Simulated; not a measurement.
## Mg_Sr (−1) in a 54-atom cell of SrO (Fm-3m)

Aim: the structure, spin and electronic states of Mg_Sr in SrO (Fm-3m) with charge −1. The model is a cell of 54 host atoms with 1 Sr taken out and 1 Mg put in.

Method: plane-wave PAW DFT, r2SCAN; relaxation and single points of a defect supercell at fixed charge in a uniform background.

### Step 1. The structure

The cell holds 54 atoms: 26 Sr, 27 O and 1 Mg. Its edges and angles: a = 10.947 Å, b = 10.947 Å, c = 10.947 Å, α = 60.0°, β = 60.0°, γ = 60.0°. It derives from SrO (space group Fm-3m). Nearest the centre at fractional (0.500, 0.500, 0.500): Mg27 at 0.00 Å, O30 at 2.58 Å, O36 at 2.58 Å, O52 at 2.58 Å, O48 at 2.58 Å, O46 at 2.58 Å, O34 at 2.58 Å, Sr11 at 3.65 Å. The cell carries charge −1.

Known beforehand: the electronic dielectric constant, 3.86, and the static one, 21.43, computed on the host (DFPT, PBEsol, on the r2SCAN cell), and a cell off the functional's own equilibrium shifts the ionic part.

The cell's shortest repeat is 10.9 Å.

The run is spin-polarised, with the moment locked to 1 μB.

### Step 2. Relaxation, r2SCAN

Random displacements of about 0.05 Å break the site symmetry at the start, so that the relaxation can reach a distorted minimum if there is one. Forces are taken at one point at (¼, ¼, ¼). The cell holds 1 electron more than the neutral one, with a uniform background that keeps it neutral on the whole. The electron count is odd, so at least one spin is unpaired; this run locks the moment at 1 μB.

File qm1_M1.relax/input.yaml:

```yaml
crystal:
  lattice:
    - [0.0, 7.74040792, 7.74040792]
    - [7.74040792, 0.0, 7.74040792]
    - [7.74040792, 7.74040792, 0.0]
  atoms:
    - { symbol: Sr, position: [0.16666667, 0.16666667, 0.16666667] }
    - { symbol: O, position: [0.0, 0.0, 0.0] }
    - { symbol: Sr, position: [0.16666667, 0.16666667, 0.5] }
    - { symbol: O, position: [0.0, 0.0, 0.33333333] }
    - { symbol: Sr, position: [0.16666667, 0.16666667, 0.83333333] }
    - { symbol: O, position: [0.0, 0.0, 0.66666667] }
    - { symbol: Sr, position: [0.16666667, 0.5, 0.16666667] }
    - { symbol: O, position: [0.0, 0.33333333, 0.0] }
    - { symbol: Sr, position: [0.16666667, 0.5, 0.5] }
    - { symbol: O, position: [0.0, 0.33333333, 0.33333333] }
    - { symbol: Sr, position: [0.16666667, 0.5, 0.83333333] }
    - { symbol: O, position: [0.0, 0.33333333, 0.66666667] }
    - { symbol: Sr, position: [0.16666667, 0.83333333, 0.16666667] }
    - { symbol: O, position: [0.0, 0.66666667, 0.0] }
    - { symbol: Sr, position: [0.16666667, 0.83333333, 0.5] }
    - { symbol: O, position: [0.0, 0.66666667, 0.33333333] }
    - { symbol: Sr, position: [0.16666667, 0.83333333, 0.83333333] }
    - { symbol: O, position: [0.0, 0.66666667, 0.66666667] }
    - { symbol: Sr, position: [0.5, 0.16666667, 0.16666667] }
    - { symbol: O, position: [0.33333333, 0.0, 0.0] }
    - { symbol: Sr, position: [0.5, 0.16666667, 0.5] }
    - { symbol: O, position: [0.33333333, 0.0, 0.33333333] }
    - { symbol: Sr, position: [0.5, 0.16666667, 0.83333333] }
    - { symbol: O, position: [0.33333333, 0.0, 0.66666667] }
    - { symbol: Sr, position: [0.5, 0.5, 0.16666667] }
    - { symbol: O, position: [0.33333333, 0.33333333, 0.0] }
    - { symbol: Mg, position: [0.5, 0.5, 0.5] }
    - { symbol: O, position: [0.33333333, 0.33333333, 0.33333333] }
    - { symbol: Sr, position: [0.5, 0.5, 0.83333333] }
    - { symbol: O, position: [0.33333333, 0.33333333, 0.66666667] }
    - { symbol: Sr, position: [0.5, 0.83333333, 0.16666667] }
    - { symbol: O, position: [0.33333333, 0.66666667, 0.0] }
    - { symbol: Sr, position: [0.5, 0.83333333, 0.5] }
    - { symbol: O, position: [0.33333333, 0.66666667, 0.33333333] }
    - { symbol: Sr, position: [0.5, 0.83333333, 0.83333333] }
    - { symbol: O, position: [0.33333333, 0.66666667, 0.66666667] }
    - { symbol: Sr, position: [0.83333333, 0.16666667, 0.16666667] }
    - { symbol: O, position: [0.66666667, 0.0, 0.0] }
    - { symbol: Sr, position: [0.83333333, 0.16666667, 0.5] }
    - { symbol: O, position: [0.66666667, 0.0, 0.33333333] }
    - { symbol: Sr, position: [0.83333333, 0.16666667, 0.83333333] }
    - { symbol: O, position: [0.66666667, 0.0, 0.66666667] }
    - { symbol: Sr, position: [0.83333333, 0.5, 0.16666667] }
    - { symbol: O, position: [0.66666667, 0.33333333, 0.0] }
    - { symbol: Sr, position: [0.83333333, 0.5, 0.5] }
    - { symbol: O, position: [0.66666667, 0.33333333, 0.33333333] }
    - { symbol: Sr, position: [0.83333333, 0.5, 0.83333333] }
    - { symbol: O, position: [0.66666667, 0.33333333, 0.66666667] }
    - { symbol: Sr, position: [0.83333333, 0.83333333, 0.16666667] }
    - { symbol: O, position: [0.66666667, 0.66666667, 0.0] }
    - { symbol: Sr, position: [0.83333333, 0.83333333, 0.5] }
    - { symbol: O, position: [0.66666667, 0.66666667, 0.33333333] }
    - { symbol: Sr, position: [0.83333333, 0.83333333, 0.83333333] }
    - { symbol: O, position: [0.66666667, 0.66666667, 0.66666667] }
  host:
    repeats: [3, 3, 3]
    atoms:
      - { symbol: Sr, position: [0.5, 0.5, 0.5] }
      - { symbol: O, position: [0.0, 0.0, 0.0] }
total_charge: -1
basis:
  ecutwfc: 500
  xc_grid: 2
hamiltonian:
  xc: r2scan
  pseudopotentials: { kind: paw, paw: { folder: soft_1 } }
kpoints:
  mp_grid: { grid: [1, 1, 1], shift: [0.25, 0.25, 0.25] }
magnetization:
  spin_polarized: true
  initial_magnetization: 1
  spin_locking: { lock_magnetization: hard }
scf:
  occupations: { method: fixed }
  max_iter: 80
output:
  forces: true
  charged_corrections:
    epsilon: 3.86
    static_epsilon: 21.43
    defect_position: [0.5, 0.5, 0.5]
relax:
  f_tol: 0.02
  max_steps: 80
  random_displacement: { amplitude: 0.05, seed: 1135 }
checkpoint:
  write: "../qm1_M1.relax.run"
  compress: false
  write_wavefunctions: true
  write_every: 100000
```

Started as:

```console
$ dft run input.yaml --threads 4 --pin off --max-ram 15073MiB --backend cpu --events-out ev --progress --plain --runs-dir out
```

Numbers of over 12 decimals in the logs are rounded to 6 here.

The program printed:

```text
[... repeated set-up lines and file paths are left out, and long positions are rounded to six places ...]
Warning: This run holds its total moment fixed (magnetization.spin_locking.lock_magnetization: hard) and mixes its density by anderson or broyden (scf.mixing.algorithm, typed or taken by auto). [...]
Engine: dft, aarch64-unknown-linux-gnu
Pseudopotentials: kind: paw
Pseudopotential: Sr, paw, valence charge 10, recommended cutoff 500 eV (meta_gga), soft_1/Sr.paw
Pseudopotential: O, paw, valence charge 6, recommended cutoff 500 eV (meta_gga), soft_1/O.paw
Pseudopotential: Mg, paw, valence charge 10, recommended cutoff 500 eV (meta_gga), soft_1/Mg.paw
Functional definition: r2SCAN
  parameter k0 = 0.174
  parameter k1 = 0.065
  parameter a1 = 4.9479
  exchange = r2scan_x(k0 = k0, k1 = k1, a1 = a1)
  correlation = r2scan_c
Crystal: 54 atoms, lattice volume = 927.516 Å³
Basis set: ecut = 500 eV, 23505 PW (Γ), exchange–correlation on 160×160×160 points (8 copies of the dense FFT grid, shifted against one another)
Bands: 271, of which v1, the nominal top of the filled ones, is band 217 counted from 1 (216 counted from 0)
Symmetry: 1 space group operations
k-points: 1
Non-local potential: Sr, projectors of the file, l = 0: 3, l = 1: 2, l = 2: 2
Non-local potential: O, projectors of the file, l = 0: 2, l = 1: 2, l = 2: 1
Non-local potential: Mg, projectors of the file, l = 0: 3, l = 1: 2, l = 2: 1
PAW form: soft (Blöchl's): semilocal exchange-correlation on the pseudo side does not see the compensation charge
PAW frozen core: Sr, regenerated for the run's functional (the file was generated under x = pbe(κ = 0.804, μ = 0.219515), c = pbe(β = 0.066725))
PAW frozen core: O, regenerated for the run's functional (the file was generated under x = pbe(κ = 0.804, μ = 0.219515), c = pbe(β = 0.066725))
PAW frozen core: Mg, regenerated for the run's functional (the file was generated under x = pbe(κ = 0.804, μ = 0.219515), c = pbe(β = 0.066725))
PAW one-centre angular grid: Sr, 302 points (default); XC on 160 Gauss nodes
PAW one-centre angular grid: O, 302 points (default); XC on 160 Gauss nodes
PAW one-centre angular grid: Mg, 302 points (default); XC on 224 Gauss nodes
Initial density: superposition of atomic densities (chi_scale 0.1, normalization cell, long waves kept (reshape's long-wave potential 0.11 eV rms))
Starting moments: Σ|m| = 1 μB on 54 of 54 sites
Initial wavefunctions: pseudopotential atomic-orbital guess
Functional: x = r2scan, c = r2scan; τ floored in thin density (d = 2e-4 eV/Å³)
SCF iter   1: F=—  HF=-109790.328772 eV  |F-HF|=—  |Δ(HF+E_count)|=         —  Δρ=3.95e-2 (↑3.95e-2 ↓3.89e-2)  dr2=4.90e1  dr2_τ=4.78e-1  dr2_m=9.71e-3  M=1.000 μB ∫|m|=1.021 μB  β_m=1.20  ethr=3.10e-3  ⟨swp⟩=7.0  Hψ=1866  notcnv=0  defer=106
preconditioner: auto → Resta (q_TF=auto, 2.403 Å⁻¹)  ε∞=3.2  [insulator: Δε(μ)=0.249 eV  Ē_g=15.944 eV  n_scr=228 (ndim 8)  ℏωp=23.5 eV  f_vac=0.000  ε∞_Penn≈3.2]
spin=Collinear: Resta preconditioning applied to the charge; magnetization (m = ρ↑ − ρ↓) channel mixes plain (no charge-response kernel on spin).
SCF iter   2: F=—  HF=-109786.360926 eV  |F-HF|=—  |Δ(HF+E_count)|=    3.97e0  Δρ=1.62e-2 (↑1.62e-2 ↓1.60e-2)  dr2=1.11e1  dr2_τ=1.84e-1  dr2_m=4.97e-4  M=1.000 μB ∫|m|=1.101 μB  β_m=1.20  ethr=3.10e-3  ⟨swp⟩=6.0  Hψ=788  notcnv=0  defer=107  κ⁻¹=1.0e0(r=1)
SCF iter   3: F=—  HF=-109786.572595 eV  |F-HF|=—  |Δ(HF+E_count)|=   2.12e-1  Δρ=9.88e-3 (↑9.88e-3 ↓9.87e-3)  dr2=4.97e0  dr2_τ=3.19e-2  dr2_m=3.24e-4  M=1.000 μB ∫|m|=1.121 μB  β_m=1.20  ethr=2.56e-3  ⟨swp⟩=4.5  Hψ=597  notcnv=0  defer=102  κ⁻¹=3.4e-2(r=2)
SCF iter   4: F=—  HF=-109787.726366 eV  |F-HF|=—  |Δ(HF+E_count)|=    1.15e0  Δρ=3.55e-3 (↑3.50e-3 ↓3.55e-3)  dr2=5.26e-1  dr2_τ=4.24e-3  dr2_m=5.32e-4  M=1.000 μB ∫|m|=1.134 μB  β_m=1.20  ethr=1.15e-3  ⟨swp⟩=4.0  Hψ=967  notcnv=0  defer=103  κ⁻¹=7.9e-3(r=3)
SCF iter   5: F=—  HF=-109787.817746 eV  |F-HF|=—  |Δ(HF+E_count)|=   9.14e-2  Δρ=2.09e-3 (↑2.09e-3 ↓2.01e-3)  dr2=1.21e-1  dr2_τ=1.62e-3  dr2_m=1.61e-4  M=1.000 μB ∫|m|=1.143 μB  β_m=1.20  ethr=1.21e-4  ⟨swp⟩=5.0  Hψ=762  notcnv=0  defer=105  κ⁻¹=7.0e-4(r=4)
SCF iter   6: F=—  HF=-109787.849595 eV  |F-HF|=—  |Δ(HF+E_count)|=   3.18e-2  Δρ=5.96e-4 (↑5.96e-4 ↓5.92e-4)  dr2=1.57e-2  dr2_τ=2.57e-4  dr2_m=3.31e-4  M=1.000 μB ∫|m|=1.161 μB  β_m=1.20  ethr=2.79e-5  ⟨swp⟩=6.0  Hψ=848  notcnv=0  defer=107  κ⁻¹=1.1e-4(r=5)
SCF iter   7: F=—  HF=-109787.852732 eV  |F-HF|=—  |Δ(HF+E_count)|=   3.14e-3  Δρ=4.21e-4 (↑4.21e-4 ↓3.73e-4)  dr2=8.79e-3  dr2_τ=4.29e-5  dr2_m=4.94e-5  M=1.000 μB ∫|m|=1.142 μB  β_m=1.20  ethr=3.62e-6  ⟨swp⟩=5.5  Hψ=753  notcnv=0  defer=107  κ⁻¹=5.9e-5(r=6)
SCF iter   8: F=—  HF=-109787.855007 eV  |F-HF|=—  |Δ(HF+E_count)|=   2.28e-3  Δρ=2.78e-4 (↑2.78e-4 ↓2.62e-4)  dr2=4.27e-3  dr2_τ=1.75e-5  dr2_m=1.95e-5  M=1.000 μB ∫|m|=1.135 μB  β_m=1.20  ethr=2.03e-6  ⟨swp⟩=4.0  Hψ=716  notcnv=0  defer=105  κ⁻¹=2.1e-5(r=7)
SCF iter   9: F=—  HF=-109787.855243 eV  |F-HF|=—  |Δ(HF+E_count)|=   2.35e-4  Δρ=1.44e-4 (↑1.44e-4 ↓1.37e-4)  dr2=1.09e-3  dr2_τ=6.92e-6  dr2_m=4.06e-5  M=1.000 μB ∫|m|=1.142 μB  β_m=1.20  ethr=9.85e-7  ⟨swp⟩=4.5  Hψ=872  notcnv=0  defer=105  κ⁻¹=9.7e-6(r=8)
SCF iter  10: F=—  HF=-109787.855480 eV  |F-HF|=—  |Δ(HF+E_count)|=   2.37e-4  Δρ=1.04e-4 (↑1.04e-4 ↓9.46e-5)  dr2=6.95e-4  dr2_τ=3.08e-6  dr2_m=1.15e-5  M=1.000 μB ∫|m|=1.144 μB  β_m=1.20  ethr=2.51e-7  ⟨swp⟩=3.0  Hψ=746  notcnv=0  defer=105  κ⁻¹=2.7e-5(r=8)
SCF iter  11: F=—  HF=-109787.855510 eV  |F-HF|=—  |Δ(HF+E_count)|=   2.99e-5  Δρ=6.11e-5 (↑6.11e-5 ↓6.00e-5)  dr2=1.77e-4  dr2_τ=1.71e-6  dr2_m=3.52e-6  M=1.000 μB ∫|m|=1.144 μB  β_m=1.20  ethr=1.60e-7  ⟨swp⟩=2.5  Hψ=822  notcnv=0  defer=105  κ⁻¹=1.7e-5(r=8)
SCF iter  12: F=—  HF=-109787.855540 eV  |F-HF|=—  |Δ(HF+E_count)|=   3.02e-5  Δρ=3.19e-5 (↑3.19e-5 ↓3.08e-5)  dr2=3.35e-5  dr2_τ=4.15e-7  dr2_m=9.32e-7  M=1.000 μB ∫|m|=1.145 μB  β_m=1.20  ethr=4.08e-8  ⟨swp⟩=4.5  Hψ=902  notcnv=0  defer=105  κ⁻¹=4.9e-5(r=8)
SCF iter  13: F=—  HF=-109787.855544 eV  |F-HF|=—  |Δ(HF+E_count)|=   3.62e-6  Δρ=1.94e-5 (↑1.94e-5 ↓1.69e-5)  dr2=1.33e-5  dr2_τ=1.07e-7  dr2_m=2.20e-7  M=1.000 μB ∫|m|=1.144 μB  β_m=1.20  ethr=2.31e-9  ⟨swp⟩=7.5  Hψ=1846  notcnv=0  κ⁻¹=5.3e-5(r=8)
SCF iter  14: F=—  HF=-109787.855545 eV  |F-HF|=—  |Δ(HF+E_count)|=   1.25e-6  Δρ=1.39e-5 (↑1.39e-5 ↓8.57e-6)  dr2=6.77e-6  dr2_τ=3.95e-8  dr2_m=3.67e-7  M=1.000 μB ∫|m|=1.144 μB  β_m=1.20  ethr=2.31e-9  ⟨swp⟩=6.5  Hψ=2114  notcnv=0  κ⁻¹=3.7e-4(r=8)
[...]
SCF iter   4: F=—  HF=-109788.799064 eV  |F-HF|=—  |Δ(HF+E_count)|=   5.87e-5  Δρ=4.98e-5 (↑4.98e-5 ↓4.90e-5)  dr2=6.54e-5  dr2_τ=1.33e-6  dr2_m=9.45e-8  M=1.000 μB ∫|m|=1.155 μB  β_m=1.20  ethr=1.64e-7  ⟨swp⟩=2.0  Hψ=868  notcnv=0  defer=104  κ⁻¹=2.2e-3(r=3)
SCF iter   5: F=—  HF=-109788.800795 eV  |F-HF|=—  |Δ(HF+E_count)|=   1.73e-3  Δρ=2.61e-5 (↑2.55e-5 ↓2.61e-5)  dr2=2.07e-5  dr2_τ=2.53e-7  dr2_m=2.15e-8  M=1.000 μB ∫|m|=1.155 μB  β_m=1.20  ethr=1.51e-8  ⟨swp⟩=2.5  Hψ=849  notcnv=0  defer=102  κ⁻¹=2.8e-4(r=4)
SCF iter   6: F=—  HF=-109788.800797 eV  |F-HF|=—  |Δ(HF+E_count)|=   1.98e-6  Δρ=7.10e-6 (↑7.10e-6 ↓6.96e-6)  dr2=1.42e-6  dr2_τ=2.82e-8  dr2_m=6.05e-8  M=1.000 μB ∫|m|=1.155 μB  β_m=1.20  ethr=4.79e-9  ⟨swp⟩=2.0  Hψ=880  notcnv=0  defer=102  κ⁻¹=4.7e-5(r=5)
SCF iter   7: F=—  HF=-109788.800797 eV  |F-HF|=—  |Δ(HF+E_count)|=   3.65e-7  Δρ=4.67e-6 (↑4.67e-6 ↓4.61e-6)  dr2=4.48e-7  dr2_τ=1.01e-8  dr2_m=3.36e-9  M=1.000 μB ∫|m|=1.155 μB  β_m=1.20  ethr=3.29e-10  ⟨swp⟩=2.5  Hψ=748  notcnv=0  defer=102  κ⁻¹=8.2e-6(r=6)
SCF iter   8: F=—  HF=-109788.800797 eV  |F-HF|=—  |Δ(HF+E_count)|=   1.69e-7  Δρ=2.34e-6 (↑2.20e-6 ↓2.34e-6)  dr2=1.02e-7  dr2_τ=2.56e-9  dr2_m=1.73e-9  M=1.000 μB ∫|m|=1.155 μB  β_m=1.20  ethr=1.03e-10  ⟨swp⟩=2.0  Hψ=875  notcnv=0  defer=102  κ⁻¹=3.0e-6(r=7)
SCF iter   9: F=-109788.800797 eV  HF=-109788.800797 eV  |F-HF|=3.25e-9  |Δ(HF+E_count)|=   3.83e-8  Δρ=7.85e-7 (↑7.08e-7 ↓7.85e-7)  dr2=1.90e-8  dr2_τ=2.12e-10  dr2_m=3.01e-10  M=1.000 μB ∫|m|=1.155 μB  ethr=2.31e-11  ⟨swp⟩=4.0  Hψ=1591  notcnv=0
SCF 8 converged in 9 iterations: F = -109788.800797 eV  dr2 = 1.90e-8
relax step   8: F+E_penalty+E_count = -109788.80079717 eV  Δ(F+E_penalty+E_count) = -3.082e-3 eV  max|allowed force component| = 1.630e-2 eV/Å  Δτ_max = 0.0141 Å  (9 SCF iters, accepted)
NSCF: frozen V_eff on 1 k-points
the band table was solved once a step of the walk had ended and its energy, with any forces and stress, was formed, with the checks that follow a solve (2828 applications of the Hamiltonian). They found nothing against the state; [...]
iter 1 solved again at ethr=4.43e-12 eV; its pass at ethr=3.10e-3 eV (dr2=1.92e-8 eV) is discarded
SCF iter   1: F=—  HF=-109788.800797 eV  |F-HF|=—  |Δ(HF+E_count)|=         —  Δρ=7.85e-7 (↑7.08e-7 ↓7.85e-7)  dr2=1.91e-8  dr2_τ=2.12e-10  dr2_m=3.00e-10  M=1.000 μB ∫|m|=1.155 μB  β_m=1.20  ethr=4.43e-12  ⟨swp⟩=2.5  Hψ=1827  notcnv=0
SCF iter   2: F=-109788.800797 eV  HF=-109788.800797 eV  |F-HF|=3.00e-9  |Δ(HF+E_count)|=   2.85e-9  Δρ=5.49e-7 (↑5.05e-7 ↓5.49e-7)  dr2=9.55e-9  dr2_τ=1.20e-10  dr2_m=3.91e-11  M=1.000 μB ∫|m|=1.155 μB  ethr=4.41e-12  ⟨swp⟩=2.0  Hψ=983  notcnv=0
SCF 9 converged in 2 iterations: F = -109788.800797 eV  dr2 = 9.55e-9
NSCF: frozen V_eff on 1 k-points
the band table was solved once a step of the walk had ended and its energy, with any forces and stress, was formed, with the checks that follow a solve (1909 applications of the Hamiltonian). They found nothing against the state; [...]
SCF converged after 2 iterations
Stability not checked: this state was not tested for a lower state beside it, because the mixer in use, unlike msr1, does not test its closes by its own steps (another_mixer; see scf.mixing.algorithm and scf.lower_state_search)
Magnetization: 1.0000 μB (217.0000 up, 216.0000 down)
Absolute magnetization: 1.1479 μB (∫|ρ↑−ρ↓|, with the PAW one-centre terms)
Spin contamination: 0.0004 ħ² per cell (⟨S²⟩ above its minimum at these occupations)
Per-site moments (μB) at R_I (Å): [(0.010439, 1.062562), (-0.0014982, 1.050554), (0.010907, 1.061395), [... 51 left out ...]
Free energy (F): -109788.800797 eV
Harris-Foulkes:  -109788.800797 eV  (|F-HF|=3.00e-9)
Internal energy: -109788.800797 eV  (E = F + TS)
E sigma→0 (E₀):  -109788.800797 eV
Fermi energy:    11.558252 (↑ 11.558252, ↓ 7.231425) eV
--- Per-component energies (eV) ---
  E_band       = -2253.151885
  E_kinetic    = 10794.856453
  E_local      = -25270.433952  (includes V_loc(G=0)·N_el)
  E_nonlocal   = 7636.293668
  E_hartree    = 6939.239101
  E_xc         = -6293.542778
  E_vxc        = -7320.581360  (∫ρ·V_xc dr)
  E_paw        = -75252.909927  (= ΣΔE_a)
  E_vpaw       = -2392.834002  (= ΣTr[D̂ρ^β])
  E_aug_tail   = 0.007374  (compensation charges beyond the density's cutoff)
  E_vtau       = 421.061316  (kinetic-family band-sum trace: ∫τ·v_τ [+ j·A + Jᵃ·Aᵃ] dr)
  E_ewald      = -28337.625178
  E_core_change = -4.685560  (= ΣΔE_core)
  E_smearing   = -0.000000  (= −TS)
  E_closure    = 0.000000  (closes the sum)
  E_deformation_potential = -18.261516  (in the stress; not in F)
  Σ components = -109788.800797   (vs F -109788.800797, Δ=0.00e0)
--- Forces (eV/Å), atoms counted from 1 ---
  atom   1  Sr     0.00121851    -0.00223606     0.00000597
  atom   2  O      0.00390015     0.00213230     0.00373033
  [... 6 atoms left out ...]
  atom   9  Sr    -0.00266192     0.00585934     0.00387976
  [... 1 atom left out ...]
  atom  11  Sr    -0.00434774     0.00067295     0.00245021
  [... 3 atoms left out ...]
  atom  15  Sr    -0.00438508     0.00466213    -0.00001152
  [... 11 atoms left out ...]
  atom  27  Mg    -0.00070688     0.00247558    -0.00243091
  [... 2 atoms left out ...]
  atom  30  O      0.00324643     0.00206393    -0.01431133
  [... 3 atoms left out ...]
  atom  34  O      0.00459613    -0.01632130     0.00483895
  [... 1 atom left out ...]
  atom  36  O      0.00112287    -0.00235939    -0.00294325
  [... 9 atoms left out ...]
  atom  46  O     -0.01426483     0.00226668     0.00200041
  [... 1 atom left out ...]
  atom  48  O     -0.00306871     0.00397617    -0.00101974
  [... 3 atoms left out ...]
  atom  52  O      0.00094933    -0.00238831     0.00039120
  [... 2 atoms left out ...]
  max |Σ_I F_I| component: 1.03e-2 eV/Å
--- Charged-cell corrections in eV (Makov–Payne, q = -1.000 e, ε = 21.430) ---
  F (periodic)     = -109788.800797  (uncorrected; the corrections below are reported, never added to it)
  E_corr1          = +0.099502  (monopole, q²α_M/2εL)
  F Makov-Payne    = -109788.701295  (F + E_corr1; no measured alignment; for a localised charge, not one spread in a band: unchecked)
  no potential alignment in this run, which stands beside a crystal: run the host's input off dft write-host-input, and read the two finished runs by dft place-levels (neither reads a slab, a wire or a sheet, whose cell leaves a vacuum)
--- Band table (eV) ---
  k-point 0 ↑: bands = ["-69.0607", "-34.2057", "-34.1348", "-34.1346", [... 263 left out ...] "15.2959", "15.4059", "15.4146", "15.6550"]
  k-point 0 ↓: bands = ["-69.0607", "-34.2056", "-34.1346", "-34.1345", [... 263 left out ...] "15.3249", "15.4419", "15.4525", "15.7059"]
--- Relaxed structure (8 steps of the walk, 7 accepted, 0 SCFs on fresh bases) ---
  F+E_penalty+E_count = -109788.80079717 eV   max|allowed force component| = 1.630e-2 eV/Å
  atoms:
    - { symbol: Sr, position: [0.166445, 0.167174, 0.166692] }
    - { symbol: O, position: [0.001849, 0.002637, 0.002113] }
    [... 6 atoms left out ...]
    - { symbol: Sr, position: [0.164779, 0.499505, 0.500344] }
    [... 1 atom left out ...]
    - { symbol: Sr, position: [0.170030, 0.502331, 0.829022] }
    [... 3 atoms left out ...]
    - { symbol: Sr, position: [0.169317, 0.829776, 0.502264] }
    [... 11 atoms left out ...]
    - { symbol: Mg, position: [0.483914, 0.484442, 0.484035] }
    [... 2 atoms left out ...]
    - { symbol: O, position: [0.350813, 0.350386, 0.646361] }
    [... 3 atoms left out ...]
    - { symbol: O, position: [0.349778, 0.646732, 0.351112] }
    [... 1 atom left out ...]
    - { symbol: O, position: [0.330141, 0.670443, 0.668046] }
    [... 9 atoms left out ...]
    - { symbol: O, position: [0.646161, 0.351487, 0.349906] }
    [... 1 atom left out ...]
    - { symbol: O, position: [0.667628, 0.331029, 0.669780] }
    [... 3 atoms left out ...]
    - { symbol: O, position: [0.669693, 0.668490, 0.330369] }
    [... 2 atoms left out ...]
```

Elapsed: 7.7 min, on 4 threads of Arm Neoverse V1, shared host; peak memory 3.8 GiB.

Relaxation path:

| step | energy less that of the first step (eV) | largest force component (eV/Å) |
| --- | --- | --- |
| 1 | 0.0000 | 0.9314 |
| 2 | -0.4199 | 0.8697 |
| 3 | -0.8929 | 0.1310 |
| 4 | -0.9111 | 0.1260 |
| 5 | -0.9283 | 0.0922 |
| 6 | -0.9422 | 0.0539 |
| 7 | -0.9386 | 0.0880 |
| 8 | -0.9453 | 0.0163 |

Relaxation step 7 was tried and not accepted.

The atoms that moved most (Å, from the sites as typed, ahead of the random displacement, the mean shift of all atoms taken out):

| atom | dx | dy | dz | length |
| --- | --- | --- | --- | --- |
| Mg27 | -0.245 | -0.244 | -0.244 | 0.423 |
| O34 | -0.018 | 0.269 | -0.026 | 0.271 |
| O30 | -0.027 | -0.017 | 0.268 | 0.270 |
| O46 | 0.267 | -0.026 | -0.018 | 0.269 |
| Sr33 | -0.053 | -0.005 | -0.045 | 0.069 |
| Sr29 | -0.044 | -0.053 | -0.005 | 0.069 |
| Sr45 | -0.005 | -0.044 | -0.053 | 0.069 |
| O2 | 0.035 | 0.035 | 0.035 | 0.061 |

The largest force component ends at 0.0163 eV/Å, within the tolerance of 0.02 eV/Å. The energy fell by 0.95 eV, counted from the randomly displaced start.

Neighbours of Mg27 at the end:

| atom | distance (Å) |
| --- | --- |
| O34 | 2.091 |
| O46 | 2.091 |
| O30 | 2.092 |
| O48 | 2.880 |
| O52 | 2.883 |
| O36 | 2.884 |
| Sr21 | 3.331 |
| Sr9 | 3.331 |
| Sr25 | 3.331 |

(Part 1 of 2 ends here.)

[Logs are printed without paths, hosts, clocks, repeated set-up lines and the standing remarks that a program may print on its own settings, such as how far it seeks lower states.]

[Hosts, paths, dates, database ids (printed as entryN), source tags and the programs' standing remarks are cut or masked in the printed files.]

[A defect's name tells the site on which it was built; relaxed atoms can leave that site.]

[For some hosts the program warned that the k-mesh of the response run may be too coarse for force constants and the static dielectric constant; such warnings are not shown here.]
